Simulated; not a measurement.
# LiFeN with antiparallel moments: unfolded bands, part 3 of 3

Wanted: the spectral function A(k,E) of LiFeN with antiparallel moments along the parent's path.

DFT, r2SCAN, plane-wave PAW, default files, scalar-relativistic.

So far, absolute magnetization (μB): step 2 (unfolding onto the small cell) 6.29.

## Step 3: The host crystal

System of this step: LiFeN. It takes space group P-6m2 (No. 187, hexagonal). The conventional cell has a = 3.101 Å, b = 3.101 Å, c = 4.145 Å, α = 90.00°, β = 90.00°, γ = 120.00°. Nearest to Fe lie 3 N at 1.79 Å. N has 3 Fe at 1.79 Å and 2 Li at 2.07 Å nearest. Li has 2 N at 2.07 Å nearest. Farther neighbours and most contacts between anions are not listed.

The perfect host is the reference for the supercell.

input.yaml reads:

```yaml
crystal:
  lattice:
    - [3.1006003459, 0.0, 0.0]
    - [-1.5503001729, 2.6851986665, 0.0]
    - [0.0, 0.0, 4.145339]
  atoms:
    - { symbol: Fe, position: [0.3333333333, 0.6666666667, 0.5], spin: 3.0 }
    - { symbol: "N", position: [0.0, 0.0, 0.5] }
    - { symbol: Li, position: [0.0, 0.0, 0.0] }
magnetization:
  spin_polarized: true
kpoints:
  mp_grid: { grid: [18, 18, 10] }
  band_path:
    path:
      - [0.0, 0.0, 0.0]
      - [0.5, 0.0, 0.0]
      - [0.333333, 0.333333, 0.0]
      - [0.0, 0.0, 0.0]
      - [0.0, 0.0, 0.5]
      - [0.5, 0.0, 0.5]
      - [0.333333, 0.333333, 0.5]
    npoints: 11
scf:
  occupations: { method: fermi_dirac, width: 0.05 }
  n_extra_bands: 12
hamiltonian:
  xc: r2scan
  pseudopotentials: { kind: paw }
output:
  forces: true
  stress: true
  dos:
    projected: true
    de: 0.05
    e_range: [-30, 12]
    nscf_kmesh: { grid: [24, 24, 14] }
  fatbands: true
```

Launch:

```console
$ dft run input.yaml --threads 4 --pin off --max-ram 6144MiB --backend cpu --events-out ev --progress --plain --runs-dir out
```

Numbers of over 12 decimals in the logs are rounded to 6 here.

Log:

```text
[...]
Crystal: 3 atoms, lattice volume = 34.513 Å³
Basis set: ecut = 500 eV, 891 PW (Γ), exchange–correlation on 96×96×128 points (64 copies of the dense FFT grid, shifted against one another)
Bands: 24, of which v1, the nominal top of the filled ones, is band 12 counted from 1 (11 counted from 0)
Symmetry: 12 space group operations
[...]
k-points: 222 of 3240 (time reversal used)
[...]
Starting moments: Σ|m| = 3 μB on 1 of 3 sites
[...]
SCF iter   1: F=—  HF=-5075.364450 eV  |F-HF|=—  |Δ(HF+E_count)|=         —  Δρ=4.56e-2 (↑4.00e-2 ↓4.56e-2)  dr2=1.45e0  dr2_τ=8.01e-2  dr2_m=2.79e-1  M=3.037 μB ∫|m|=3.276 μB  β_m=1.00  ethr=3.10e-3  ⟨swp⟩=5.7  Hψ=42500  notcnv=0  defer=480
[...]
SCF iter  16: F=-5076.159893 eV  HF=-5076.159893 eV  |F-HF|=1.47e-8  |Δ(HF+E_count)|=   4.03e-8  Δρ=4.29e-6 (↑3.30e-6 ↓4.29e-6)  dr2=1.44e-8  dr2_τ=1.13e-10  dr2_m=5.43e-10  M=2.799 μB ∫|m|=3.008 μB  ethr=4.24e-11  ⟨swp⟩=7.5  Hψ=49254  notcnv=0
SCF 1 converged in 16 iterations: F = -5076.159893 eV  dr2 = 1.44e-8
[...]
NSCF: frozen V_eff on 67 k-points
[...]
SCF converged after 16 iterations
Magnetization: 2.7986 μB (13.3993 up, 10.6007 down)
Absolute magnetization: 3.0085 μB (∫|ρ↑−ρ↓|, with the PAW one-centre terms)
[...]
Per-site moments (μB) at R_I (Å): [(2.351190, 0.738430), (0.098274, 0.738430), (-0.00861861, 0.85497616875)]
Free energy (F): -5076.159893 eV
[...]
Internal energy: -5076.149778 eV  (E = F + TS)
E sigma→0 (E₀):  -5076.154836 eV
Entropy (-TS):   -0.010115 eV (-3.372 meV/atom)
Fermi energy:    9.232949 eV
[...]
--- Stress (GPa, compression-positive) ---
       19.878208      -0.000000       0.000000
       -0.000000      19.878208       0.000000
        0.000000       0.000000      -1.462192
  P = ⅓ Tr σ = 12.7647 GPa (127.647 kbar)
--- Band table (eV; the first three rows and the last of 444) ---
  k-point 0 ↑: bands = [... 8 lower, 3.7577, 5.1547, 5.5595, 5.5595, 10.5448, 11.9513, 11.9513, 17.4162, ... 8 higher]
  k-point 1 ↑: bands = [... 8 lower, 3.6729, 5.2900, 5.5562, 5.5562, 10.5964, 11.9557, 11.9557, 16.6818, ... 8 higher]
  k-point 2 ↑: bands = [... 8 lower, 3.5016, 5.5477, 5.5477, 5.5933, 10.7556, 11.9673, 11.9673, 15.6447, ... 8 higher]
  k-point 221 ↓: bands = [... 8 lower, 4.6411, 8.0258, 8.2803, 8.7586, 10.5101, 10.5229, 12.2815, 13.9683, ... 8 higher]
```

It took 2.1 min on 4 threads of Arm Neoverse N1, shared host; peak memory 0.8 GiB.

Numbers from this step:

```
free energy                                    : -5076.1599 eV
energy at zero smearing                        : -5076.1548 eV
smearing term TS                               : 0.01011 eV
Fermi energy                                   : 9.233 eV
magnetization                                  : 2.799 μB
absolute magnetization                         : 3.009 μB
site moments                                   : 2.351, 0.09827, -0.008619 μB
symmetry operations                            : 12
pressure                                       : 12.76 GPa
share of occupied states in no projected shell : 0.0188 of the occupied states in the window
DOS at the Fermi level                         : 1.372 states/eV/cell
```

The electronic bands at the labelled points (eV, zero at the Fermi level; # counts the bands kept):

```
          point  up #6  up #7  up #8  up #9  down #4  down #5  down #6  down #7
              Γ  -3.66   1.32   2.73   2.73    -3.34     0.85     0.85     2.34
0.45 of the way  -2.47   0.03   1.18   2.65    -2.87     0.73     1.38     2.43
              M  -2.78  -1.12  -1.04   4.13    -2.18    -0.08     0.57     1.48
0.45 of the way  -2.98  -1.58  -0.91   4.29    -2.09    -0.64     0.21     1.44
              K  -3.11  -2.16  -0.63   4.74    -1.93    -1.30    -0.12     1.30
0.55 of the way  -2.16  -0.33   0.46   2.90    -2.74     0.60     1.63     2.10
              Γ  -3.66   1.32   2.73   2.73    -3.34     0.85     0.85     2.34
0.55 of the way  -3.39   1.72   2.76   2.76    -2.15     0.81     0.81     2.33
              A  -2.99   2.33   2.78   2.78    -1.31     0.78     0.78     2.30
0.45 of the way  -2.83   0.44   1.25   1.91    -1.11     0.35     0.61     2.57
              L  -2.08  -1.41  -0.96   1.07    -0.86    -0.43     0.28     0.39
0.45 of the way  -2.13  -1.50  -1.00   1.20    -0.94    -0.68    -0.14     0.78
              H  -2.17  -2.16  -0.45   1.53    -1.19    -0.94    -0.46     1.29
```

Of the projections kept (Fe s, Fe d, N s, N p, Li s, not projected), the largest for each band there; the rest of the weight can lie on other orbitals:

```
point      up #6      up #7     up #8               up #9    down #4             down #5    down #6    down #7
    Γ  Fe d 1.00  Li s 0.39  N p 0.62            N p 0.62  Fe d 0.49           Fe d 1.00  Fe d 1.00  Fe d 0.44
    M  Fe d 0.69   N p 0.53  N p 0.50  not projected 0.45  Fe d 0.75           Fe d 0.77  Fe d 0.99  Fe d 0.73
    K  Fe d 0.74  Fe d 0.86  N p 0.54  not projected 0.96  Fe d 0.74           Fe d 0.95  Fe d 0.97  Fe d 0.87
    Γ  Fe d 1.00  Li s 0.39  N p 0.62            N p 0.62  Fe d 0.49           Fe d 1.00  Fe d 1.00  Fe d 0.44
    A  Fe d 0.87  Li s 0.62  N p 0.63            N p 0.63  Fe d 0.82           Fe d 0.99  Fe d 0.99  Li s 0.55
    L  Fe d 0.70   N p 0.43  N p 0.51  not projected 0.80  Fe d 0.92  not projected 0.77  Fe d 0.75  Fe d 0.97
```

The DOS has structure finer than the step of the table below, so its rows give means over 1 eV, whole bins alone (the curve runs from -18.9 to 12.0 eV). Peaks (eV: height): total -7.5: 2.82, -6.4: 6.42, -4.8: 4.10, -3.8: 3.29; Fe 3d -6.4: 3.01, -3.8: 3.18, -3.5: 1.53, 0.7: 1.71; N 2p -7.5: 1.18, -6.4: 3.09, -5.4: 1.17, -4.8: 2.85; Fe 4s -17.0: 0.185, -6.5: 0.222, 8.7: 0.204, 11.6: 0.231; Li 2s -6.3: 0.126, 2.5: 0.516, 6.1: 0.218, 11.6: 0.219.

* holds the states left over by the projection beside any projected weight of its own, shared among the starred shells. The DOS by E, zero at the Fermi level; means over each step; 7 of 8 lines; values in states/eV/cell:

```
E (eV)    total   Fe 3d     N 2p    Fe 4s    Li 2s   Fe 4p*   Li 2p*
   -18  0.00356  2.3e-4        0   9.4e-4   2.3e-4   1.7e-6        0
   -17    0.825  0.0644  0.00234    0.144   0.0420  0.00367        0
   -16     1.17   0.119  0.00188   0.0597   0.0314  0.00995        0
   -15        0       0        0        0        0        0        0
   -14        0       0        0        0        0        0        0
   -13        0       0        0        0        0        0        0
   -12        0       0        0        0        0        0        0
   -11        0       0        0        0        0        0        0
   -10        0       0        0        0        0        0        0
    -9        0       0        0        0        0        0        0
    -8    0.211   0.108   0.0888  0.00965  0.00260   7.0e-4   2.2e-4
    -7     1.49   0.542    0.808    0.105   0.0144  0.00908  0.00368
    -6     2.27   0.926     1.19   0.0517   0.0701   0.0161  0.00759
    -5     1.90   0.473     1.30  0.00348   0.0783   0.0269   0.0150
    -4     1.56    1.39    0.104   0.0167   0.0327  0.00619  0.00450
    -3     1.09   0.842   0.0725   0.0769   0.0656  0.00903  0.00846
    -2     1.35   0.877    0.197    0.113   0.0766   0.0291   0.0281
    -1     1.55   0.915    0.454   0.0479   0.0303   0.0417   0.0393
     0     1.30   0.938    0.183   0.0258   0.0403   0.0470   0.0454
     1     1.55    1.05    0.185   0.0119   0.0874   0.0865   0.0849
     2     1.69   0.779    0.383  0.00993    0.230    0.117    0.114
     3     1.25   0.487    0.317   0.0170    0.222   0.0841   0.0822
     4    0.676   0.198    0.148   0.0303    0.114   0.0860   0.0846
     5    0.349  0.0675   0.0571   0.0226   0.0250   0.0836   0.0831
     6    0.755  0.0368   0.0357   0.0996    0.172    0.183    0.183
     7    0.878  0.0335   0.0395    0.148   0.0687    0.270    0.270
     8    0.711  0.0196   0.0407    0.122   0.0154    0.247    0.247
     9    0.776  0.0254   0.0455    0.164   0.0322    0.245    0.244
    10    0.789  0.0145   0.0217   0.0805    0.127    0.266    0.266
    11     1.56  0.0165   0.0451    0.144    0.139    0.605    0.605
```

Recipe: projected DOS times atomic cross section and asymmetry factor (unpolarised light, 54.7° from the beam), occupied states only, Fermi edge at 20 K, a Lorentzian width of 0.2 eV growing by 0.03 eV per eV of binding energy, and a resolution of 0.3 eV. Curves are cut 10 eV under the photon energy, above any shell that the free atom's threshold puts out of reach, or at the lower edge of the window: 18.9 eV at 40.8 eV, 18.9 eV at 1486.7 eV and 18.9 eV at 8047.8 eV. Matrix elements of the solid and inelastic losses aren't modelled, nor non-dipole terms, which matter above 3 keV.

Share of each shell in the spectrum's area (%), by photon energy:

```
shell  40.8 eV  1486.7 eV  8047.8 eV
Fe 4s      0.2        5.3       34.2
Fe 3d     59.3       67.0       19.4
 N 2s      5.1       24.1       44.5
 N 2p     35.0        3.1        1.1
```

Cross sections used, in Mb an electron:

```
shell  40.8 eV  1486.7 eV  8047.8 eV
Fe 4s    0.058     3.2e-4     7.8e-6
Fe 3d      1.5     3.9e-4     4.3e-7
 N 2s     0.52     5.8e-4     4.1e-6
 N 2p      1.3     2.8e-5     3.6e-8
```

At this lattice the functional leaves a pressure of 12.8 GPa, which widens the bands against the functional's own equilibrium. At the Fermi level the DOS is 1.37 states/eV a cell, and on the broadened curves Fe 3d holds 71 % of the total there.

## Step 4: Summary of results

- least gap of the main run, on its meshes and path: under 0.05 eV or none
- weight of the stored levels near the edges (6 eV each way at most) held by levels of under half a state: 25 %, in 10.9 levels a point
- strongest listed peak within 13 eV of the zero, at 1486.7 eV: 2.4 eV binding, mostly Fe 3d
- Fe 3d centre of the filled part: -4.21 eV (6.6 states an atom)

**Reading.** In LiFeN with antiparallel moments, 27 % of the unfolded weight of the stored levels near the edges (6 eV each way at most) lies in levels of weight 0.8 or more, which follow one band of the small cell, and 25 % in levels under 0.5; close or degenerate levels can share a band's weight without a visible splitting, and the cell has no clear gap on its mesh. At 1486.7 eV the valence spectrum has its highest listed peaks within 13 eV at 2.4 eV (Fe 3d), 3.5 eV (Fe 3d), 6.2 eV (Fe 3d) and 7.0 eV (Fe 3d). The shell named is the one with most of the intensity, cross sections included, not always the one with most states there. In the main run, from 1486.7 eV towards hard X-rays the Fe 4s share grows by 18 points, as its cross section falls more slowly with photon energy than those of the shells it gains on. The state is magnetic, reached from one typed start. The structure comes from a computed Materials Project entry, not from a measurement. r²SCAN tends to overstate moments in itinerant metals. The cell isn't relaxed at this level (forces up to 0.83 eV/Å). Point labels of the unfolded spectra are those of the small cell's ideal zone; band tables of other cells use their own zones, and a strained cell shifts the points a little. In an ordered cell, fractional weights come from the new period, which folds the small cell's bands onto each other and mixes them.

[Logs are printed without paths, hosts, clocks, repeated set-up lines and the standing remarks that a program may print on its own settings, such as how far it seeks lower states.]

[Hosts, paths, dates, database ids (printed as entryN), source tags and the programs' standing remarks are cut or masked in the printed files.]

[Maps of the electrostatic potential energy from the program leave out the sawtooth potential of an applied field or a dipole correction, so their vacuum need not be flat; work functions include it.]
